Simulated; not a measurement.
# Formation energy and levels of the substitutional impurity Bi_Na in Na3BrO (Pm-3m)

Wanted: the transition levels of a substitutional impurity in Na3BrO (Pm-3m), from a cell of 60 host atoms with 1 Na taken out and 1 Bi put in.

Main program and level: unnamed code; place-levels on PBEsol runs: charge-transition levels and formation energies with image-charge correction and potential alignment at the atomic sites.

Most raw output is cut from this account.

## 1. Starting point

The cell holds 60 atoms: 35 Na, 12 Br, 12 O and 1 Bi. Its edges and angles: a = 10.156 Å, b = 12.847 Å, c = 9.084 Å, α = 90.0°, β = 90.0°, γ = 108.4°. It derives from Na3BrO (space group Pm-3m). Nearest the centre at fractional (0.667, 0.417, 0.500): Bi24 at 0.00 Å, O15 at 2.27 Å, O30 at 2.27 Å, Na3 at 3.21 Å, Na18 at 3.21 Å, Br55 at 3.21 Å, Na5 at 3.21 Å, Na20 at 3.21 Å.

Known beforehand: the electronic dielectric constant, 3.26, and the static one, 9.40, from a response run on this crystal (DFPT, PBEsol) at that run's own cell.

The cell's shortest repeat is 9.1 Å.

## 2. The runs of each charge state

Levels follow from differences of total energies between charge states, each relaxed by itself.

Random displacements of about 0.05 Å break the site symmetry at the start, so that the relaxation can reach a distorted minimum if there is one. Forces are taken at one point at (¼, ¼, ¼). The cell holds 1 electron fewer than the neutral one, with a uniform background that keeps it neutral on the whole. The electron count is odd, so at least one spin is unpaired; this run locks the moment at 1 μB.

The sampling was tested on the host first: at the k-points planned (1x1x1 shifted 0.25 0.25 0.25) its energy lies 0.000 eV an atom from the dense-mesh value, under the bound of 0.02 eV set for this test; that bounds the host's error, not the defect's.

One state's input; the others differ in charge, spin, start and seed, and in occupations where the table says so.

qp1_M1.relax/input.yaml

```yaml
crystal:
  lattice:
    - [9.08406599, 4.54203299, 0.0]
    - [-9.08406599, 9.08406599, 0.0]
    - [0.0, 0.0, 9.08406599]
  atoms:
    - { symbol: Na, position: [0.16666667, 0.16666667, 0.25] }
    - { symbol: Na, position: [0.5, 0.0, 0.25] }
    - { symbol: Na, position: [0.83333333, 0.33333333, 0.25] }
[... 1 atom line left out ...]
    - { symbol: Na, position: [0.5, 0.25, 0.25] }
[... 3 atom lines left out ...]
    - { symbol: Na, position: [0.66666667, 0.41666667, 0.0] }
[... 5 atom lines left out ...]
    - { symbol: O, position: [0.66666667, 0.41666667, 0.25] }
[... 2 atom lines left out ...]
    - { symbol: Na, position: [0.83333333, 0.33333333, 0.75] }
[... 1 atom line left out ...]
    - { symbol: Na, position: [0.5, 0.25, 0.75] }
[... 1 atom line left out ...]
    - { symbol: Na, position: [0.0, 0.25, 0.5] }
    - { symbol: Na, position: [0.33333333, 0.08333333, 0.5] }
    - { symbol: Bi, position: [0.66666667, 0.41666667, 0.5] }
[... 1 atom line left out ...]
    - { symbol: Br, position: [0.33333333, 0.33333333, 0.5] }
    - { symbol: Br, position: [0.66666667, 0.16666667, 0.5] }
[... 2 atom lines left out ...]
    - { symbol: O, position: [0.66666667, 0.41666667, 0.75] }
[... 1 atom line left out ...]
    - { symbol: Na, position: [0.5, 0.5, 0.25] }
[... 3 atom lines left out ...]
    - { symbol: Na, position: [0.83333333, 0.58333333, 0.25] }
[... 10 atom lines left out ...]
    - { symbol: Na, position: [0.5, 0.5, 0.75] }
[... 3 atom lines left out ...]
    - { symbol: Na, position: [0.83333333, 0.58333333, 0.75] }
    - { symbol: Na, position: [0.0, 0.75, 0.5] }
    - { symbol: Na, position: [0.33333333, 0.58333333, 0.5] }
[... 1 atom line left out ...]
    - { symbol: Br, position: [0.0, 0.5, 0.5] }
[... 1 atom line left out ...]
    - { symbol: Br, position: [0.66666667, 0.66666667, 0.5] }
[... 2 atom lines left out ...]
    - { symbol: O, position: [0.66666667, 0.91666667, 0.75] }
  host:
    repeats: [1, 2, 2]
    atoms:
      - { symbol: Na, position: [0.16666667, 0.33333333, 0.5] }
      - { symbol: Na, position: [0.5, 0.0, 0.5] }
      # ... 13 more atoms of the perfect host
total_charge: 1
basis:
  ecutwfc: 420
  xc_grid: 2
hamiltonian:
  xc: pbesol
kpoints:
  mp_grid: { grid: [1, 1, 1], shift: [0.25, 0.25, 0.25] }
magnetization:
  spin_polarized: true
  initial_magnetization: 1
  spin_locking: { lock_magnetization: hard }
scf:
  occupations: { method: fixed }
  max_iter: 100
output:
  forces: true
  charged_corrections:
    epsilon: 3.26
    static_epsilon: 9.4
    defect_position: [0.666667, 0.416667, 0.5]
relax:
  f_tol: 0.02
  max_steps: 80
  random_displacement: { amplitude: 0.05, seed: 6035 }
checkpoint:
  write: "../qp1_M1.relax.run"
  compress: false
  write_wavefunctions: true
  write_every: 100000
```

Started as:

```bash
> dft run input.yaml --threads 4 --pin off --max-ram 7536MiB --backend cpu --events-out ev --progress --plain --runs-dir out
```

Defect states can disperse in a cell of this size, so the energy is taken again at a 2×2×2 shifted mesh, on the relaxed structure.

The run of this state that the levels use, under PBEsol:

qp1_M1.point/input.yaml

```yaml
crystal:
  checkpoint: "../qp1_M1.relax.run"
  host: checkpoint
total_charge: 1
basis:
  ecutwfc: 420
  xc_grid: 2
hamiltonian:
  xc: pbesol
kpoints:
  mp_grid: { grid: [2, 2, 2], shift: [0.5, 0.5, 0.5] }
magnetization:
  spin_polarized: true
  initial_magnetization: 1
  spin_locking: { lock_magnetization: hard }
scf:
  occupations: { method: fermi_dirac, width: 0.01 }
  max_iter: 100
output:
  forces: true
  eigenvalues: true
  charged_corrections:
    epsilon: 3.26
    static_epsilon: 9.4
    defect_position: [0.666667, 0.416667, 0.5]
  eigenstates: { localisation: true }
  populations: true
  efg: {}
checkpoint:
  read: "../qp1_M1.relax.run"
  write: "../qp1_M1.point.run"
  compress: false
  write_wavefunctions: false
  write_every: 100000
```

Relaxations under PBEsol at one point at (¼, ¼, ¼); times on 4 threads of Arm Neoverse V1, shared host:

```csv
charge,moment (μB),occupations,outcome,steps,largest displacement against the far atoms (Å),time
0,0,fixed,converged,21,0.66,6.7 min
+1,1,fixed,converged,6,0.26,4.1 min
+2,0,fixed,converged,7,0.18,1.8 min
0,2,fixed,converged,5,0.30,2.8 min
```

Single points under PBEsol at a 2×2×2 shifted mesh; times on 4 threads of Arm Neoverse V1, shared host:

```csv
charge,moment (μB),occupations,outcome,time
0,0,fermi-dirac,converged,1.9 min
+1,1,fermi-dirac,converged,3.5 min
+2,0,fermi-dirac,converged,1.8 min
0,2,fermi-dirac,converged,4.2 min
```

Distances (Å) from Bi24 to the nearest atoms after relaxation with PBEsol:

```csv
charge,moment (μB),1.,2.,3.,4.,5.,6.
0,0,O 2.34,O 2.34,Br 2.99,Na 3.10,Na 3.10,Na 3.11
0,2,O 2.33,O 2.33,Na 3.25,Na 3.26,Na 3.26,Na 3.26
+1,1,O 2.27,O 2.28,Br 3.07,Br 3.08,Na 3.32,Na 3.32
+2,0,O 2.23,O 2.23,Br 3.03,Br 3.03,Br 3.03,Br 3.03
```

## 3. place-levels, PBEsol

A charged cell interacts with its images and the background, and its potential has another zero than the host's. place-levels removes the first by a point-charge model, screened by the static dielectric constant since the ions have relaxed around the charge, and the second by comparing potentials at atoms far from the defect.

The host is a run of the defect-free crystal in the same cutoffs, grids and k-points, so that basis and sampling errors cancel in part in the differences. Its band edges come from a run of the primitive cell that searches the zone for them. The host is run in a cell of 15 atoms on a matching mesh. Chemical potentials are energies per atom of Na (bcc) and Bi (A7 rhombohedral), run with the same functional and cutoff.

levels.point.yaml

```yaml
host:
  run: host.point.run
  levels_from: { run: edges.point.run }
states: [q0.point.run, qp1_M1.point.run, qp2.point.run, q0_M2.point.run]
geometry_from:
  q0.point.run: q0.relax.run
  qp1_M1.point.run: qp1_M1.relax.run
  qp2.point.run: qp2.relax.run
  q0_M2.point.run: q0_M2.relax.run
chemical_potentials:
  Na:
    energy: -1475.868162
    dataset: "<sha256 of the dataset>"
  Bi:
    energy: -12242.003205
    dataset: "<sha256 of the dataset>"
epsilon: 3.26
static_epsilon: 9.4
vertical:
  - { from: qp1_M1.point.run, to: qp1_M1.point_neutral.run }
  - { from: qp2.point.run, to: qp2.point_neutral.run }
```

Started as:

```bash
> dft place-levels levels.point.yaml -- --threads 4 --pin off --max-ram 7536MiB
```

Elapsed: 0.4 s, on 4 threads of Arm Neoverse V1, shared host.

Under PBEsol the gap is 1.94 eV, (+2/+1) 0.74, (+1/0) 1.11 eV.

Levels between the charges placed, in eV above the valence top:

```csv
,gap (eV),(+2/+1),(+1/0)
PBEsol,1.94,0.74,1.11
```

Corrections by state:

```csv
charge,moment (μB),image terms and alignment (eV),band filling (eV),ε used,"over the lowest of its charge, as the program ranks them, band filling apart (eV)"
+2,0.0,1.373,-,9.40,0.000
+1,1.0,0.499,-,9.40,0.000
0,2.0,0.000,-,-,0.000
0,0.0,0.000,-,-,0.205
```

The charged structures listed were also run neutral, and place-levels reads from each pair, by the potential or the spins, how wide the charge is by which they differ; that can be the carrier of either run.

```csv
charge,rms radius (Å),spread where it is widest against the cell (Å),wide from (Å),reading
+2,3.9,2.91,2.11,wide
+1,2.5,1.69,1.67,wide
```

The neutral runs of these pairs need not share the spin of the lowest neutral state, and very wide values only mean spread over the cell.

From the program's caveats on the states, each cut to its opening words:

- charge +2: it parts from the run at its places by a charge that spreads by about 2.9 Å along one vector (2.1 Å or more is wide), by its potential at epsilon 3.26, taken [...]
- charge +2: the far atoms show a dipole or second moment of the defect's charge, for which the correction takes or leaves out 0.084 eV: further moments aren't read, and [...]
- charge +2: its displacements don't fall off away from the defect: farther atoms stand 0.092 Å off the host's places
- charge +1 (1 μB): it parts from the run at its places by a charge that spreads by about 1.7 Å along one vector (1.7 Å or more is wide), by the spins about the atoms, where the [...]
- charge +1 (1 μB): its displacements don't fall off away from the defect: farther atoms stand 0.054 Å off the host's places
- charge 0 (2 μB): its alignment with the host at atomic sites is doubtful: the mean over the far sites moves by -0.0630 eV from their farther parts to their nearer, more than [...]
- charge 0 (2 μB): its displacements don't fall off away from the defect: farther atoms stand 0.036 Å off the host's places
- charge 0: its alignment with the host at atomic sites is doubtful: the mean over the far sites moves by -0.1043 eV from their farther parts to their nearer, more than [...]
- charge 0: its displacements don't fall off away from the defect: farther atoms stand 0.077 Å off the host's places

Chemical potentials of the elements' reference phases, run alike. Formation energies (elemental references), with the Fermi level at the valence top and at the conduction bottom (gap 1.94 eV):

```csv
charge,at valence top (eV),at conduction bottom (eV),correction included (eV)
+2,1.00,4.87,1.37
+1,1.74,3.68,0.50
0,2.85,2.85,0.00
```

Fermi level (eV), lowest formation energy (eV) and a bar from the least value:
```
     0.00       1.00 
     0.18       1.35 ######
     0.35       1.70 ###########
     0.53       2.05 #################
     0.70       2.41 #######################
     0.88       2.62 ##########################
     1.06       2.80 #############################
     1.23       2.85 ##############################
     1.41       2.85 ##############################
     1.59       2.85 ##############################
     1.76       2.85 ##############################
     1.94       2.85 ##############################
```

## 4. Effect of the sampling

The relaxations' own energies give the levels at their sampling, for comparison.

levels.relax_mesh.yaml

```yaml
host:
  run: host.relax.run
  levels_from: { run: edges.relax.run }
states: [q0.relax.run, qp1_M1.relax.run, qp2.relax.run, q0_M2.relax.run]
chemical_potentials:
  Na:
    energy: -1475.868162
    dataset: "<sha256 of the dataset>"
  Bi:
    energy: -12242.003205
    dataset: "<sha256 of the dataset>"
```

Started as:

```bash
> dft place-levels levels.relax_mesh.yaml -- --threads 4 --pin off --max-ram 7536MiB
```

Run time: 0.16 s. Hardware: 4 threads.

Levels between neighbouring charges, in eV above the valence top:

```csv
,gap (eV),(+2/+1),(+1/0)
"one point at (¼, ¼, ¼)",1.94,0.74,1.12
a 2×2×2 shifted mesh,1.94,0.74,1.11
```

Going from one point at (¼, ¼, ¼) to a 2×2×2 shifted mesh moves the levels that carry no band-filling term by up to 0.00 eV and formation energies against the elements by up to 0.01 eV.

## 5. place-levels, r2SCAN

r2SCAN on the same structure is run to see how far the result rests on the functional, though not on the errors that semilocal functionals share; the sampling changes too, to one point at (¼, ¼, ¼), so differences hold both changes.

qp1_M1.r2scan/input.yaml, as its differences from qp1_M1.point/input.yaml of step 2:

```diff
@@ -5,8 +5,8 @@
 basis:
-  ecutwfc: 420
+  ecutwfc: 500
   xc_grid: 2
 hamiltonian:
-  xc: pbesol
+  xc: r2scan
 kpoints:
-  mp_grid: { grid: [2, 2, 2], shift: [0.5, 0.5, 0.5] }
+  mp_grid: { grid: [1, 1, 1], shift: [0.25, 0.25, 0.25] }
 magnetization:
@@ -29,4 +29,3 @@
 checkpoint:
-  read: "../qp1_M1.relax.run"
-  write: "../qp1_M1.point.run"
+  write: "../qp1_M1.r2scan.run"
   compress: false
```

It took 2.3 min on 4 threads; peak memory 4.5 GiB.

levels.r2scan.yaml

```yaml
host:
  run: host.r2scan.run
  levels_from: { run: edges.r2scan.run }
states: [q0.r2scan.run, qp1_M1.r2scan.run, qp2.r2scan.run, q0_M2.r2scan.run]
geometry_from:
  q0.r2scan.run: q0.relax.run
  qp1_M1.r2scan.run: qp1_M1.relax.run
  qp2.r2scan.run: qp2.relax.run
  q0_M2.r2scan.run: q0_M2.relax.run
chemical_potentials:
  Na:
    energy: -1488.613462
    dataset: "<sha256 of the dataset>"
  Bi:
    energy: -12411.057989
    dataset: "<sha256 of the dataset>"
```

Started as:

```bash
> dft place-levels levels.r2scan.yaml -- --threads 4 --pin off --max-ram 7536MiB
```

It took 0.27 s on 4 threads.

Under r2SCAN the gap is 2.60 eV, (+2/+1) 0.62, (+1/0) 0.99 eV.

## 6. What a wrong or other choice does

The levels are placed again with one choice changed, to see how much they rest on it.

levels.try0.yaml is levels.point.yaml with these lines changed:

```diff
-epsilon: 3.26
-static_epsilon: 9.4
+epsilon: 4.34
+static_epsilon: 12.5
```

Started as:

```bash
> dft place-levels levels.try0.yaml -- --threads 4 --pin off --max-ram 7536MiB
```

Wall time 0.4 s (4 threads of Arm Neoverse V1, shared host).

The change: dielectric constants a third too high.

Levels in eV above the valence top; the changed ones are not the defect's:

```csv
,gap (eV),(+2/+1),(+1/0)
changed,1.94,0.85,1.15
as set up,1.94,0.74,1.11
```

The largest shift is 0.10 eV.

## 7. Side by side

Levels between neighbouring charges, in eV above each run's own valence top:

```csv
,gap (eV),(+2/+1),(+1/0),CPU time a state at this stage (restarts are quicker than cold starts)
"PBEsol, 2×2×2 shifted mesh",1.94,0.74,1.11,11 min
"r2SCAN on PBEsol structures, (¼, ¼, ¼)",2.60,0.62,0.99,6.3 min
```

## 8. What came out

```
gap of the host                                                             : 1.94 eV (PBEsol)
level (plus 2/plus 1)                                                       : 0.74 eV above the valence top
level (plus 1/0)                                                            : 1.11 eV above the valence top
lowest of the charges placed, just above the valence top (0.02 eV)          : +2
lowest of the charges placed, just below the conduction bottom (0.02 eV)    : 0
lowest formation energy at mid-gap of the charges run, elemental references : 2.71 eV
```

What this shows: Of the charges placed (0, +1 and +2), the lowest changes at 0.74 eV (+2/+1) and 1.11 eV (+1/0) above the valence top, in a gap of 1.94 eV. (+2/+1) lies nearer to a band edge than the share of the finite-size correction in it (0.87 eV), and that correction holds for a localised charge alone. Charges above +2 and below 0 were not placed, so these runs say nothing of levels that involve them. States placed: +2 at 0 μB; +1 at 1 μB; 0 at 2 μB and 0 μB. Other spin states or structures, where not listed, weren't placed. Bi is taken at its element; compounds, which aren't counted here, bound the chemical potentials and would shift these formation energies. Going from one point at (¼, ¼, ¼) to a 2×2×2 shifted mesh moves the levels that carry no band-filling term by up to 0.00 eV and formation energies against the elements by up to 0.01 eV. The program doubts the alignment of potentials for at least one state, a sign that the cell is small. Keep in mind: PBEsol makes the gap too small and tends to spread out bound carriers; where a gas molecule sets a chemical potential or the host's formation energy, its binding is uncorrected; spin–orbit coupling, which can matter with heavy atoms, is left out.

[Logs are printed without paths, hosts, clocks, repeated set-up lines and the standing remarks that a program may print on its own settings, such as how far it seeks lower states.]

[Hosts, paths, dates, database ids (printed as entryN), source tags and the programs' standing remarks are cut or masked in the printed files.]

[Where a table of states has a column of steps, it counts the stored structures, which are thinned; the runs took as many ionic steps or more.]

[A defect's name tells the site on which it was built; relaxed atoms can leave that site.]

[For some hosts the program warned that the k-mesh of the response run may be too coarse for force constants and the static dielectric constant; such warnings are not shown here.]
